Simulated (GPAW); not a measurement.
Entries from a set of simulations; values are calculated unless marked as measured.

```xyz
8
Lattice="2.832 0.000 0.000 0.000 4.224 0.000 0.000 0.000 4.712" Properties=species:S:1:pos:R:3 pbc="T T T" subject="Quasiparticle gap of AlHO2 (Pmn2_1) in GPAW" method="DFT, LDA, plane waves, PAW (and 1 further level or step)" program="GPAW 26.7.0" settings_of_one_run="cutoff 600 eV, GPAW PAW setups 1.2.1 data release, 4×2×2 k-mesh, nbands 77" cost="4 runs, 67 s in all on 4 MPI ranks of Arm Neoverse V2, shared host (the runs of this entry)" notes="The cell and positions come from the Crystallography Open Database and are kept as given unless a step says otherwise. Bands and cutoff are finite, so the gap is not at the basis limit. The miss can reach some tenths of an eV and take either sign; the mesh is an error of its own. The 4×2×2 mesh is coarse for this cell, which bears on the long-range parts of exchange and screening. Mesh or cutoff lie under what a gap needs, so these runs test behaviour and cost; their gaps are not to be quoted." lda_gap="5.97 eV, direct" g0w0_gap_on_the_mesh="8.39 eV" gw_settings="4×2×2 mesh, 67 bands, screening to 65 eV, Godby-Needs plasmon pole" known_limits="not at the basis limit; coarse k mesh"
Al    0.000    3.063    0.000
Al    1.416    1.161    2.356
H     0.000    3.380    2.278
H     1.416    0.844    4.634
O     0.000    2.118    3.091
O     1.416    2.107    0.735
O     0.000    0.003    1.664
O     1.416    4.221    4.020
```

[Paths, hosts, dates, memory and timing lines, banners, echoed tables and standing remarks are left out of the program output.]

[Logs are printed without paths, hosts, clocks, repeated set-up lines and the standing remarks that a program may print on its own settings, such as how far it seeks lower states.]

[Runs of the session that timed out or met a known fault of the program may be left out.]

[Hosts, paths, dates, database ids (printed as entryN), source tags and the programs' standing remarks are cut or masked in the printed files.]
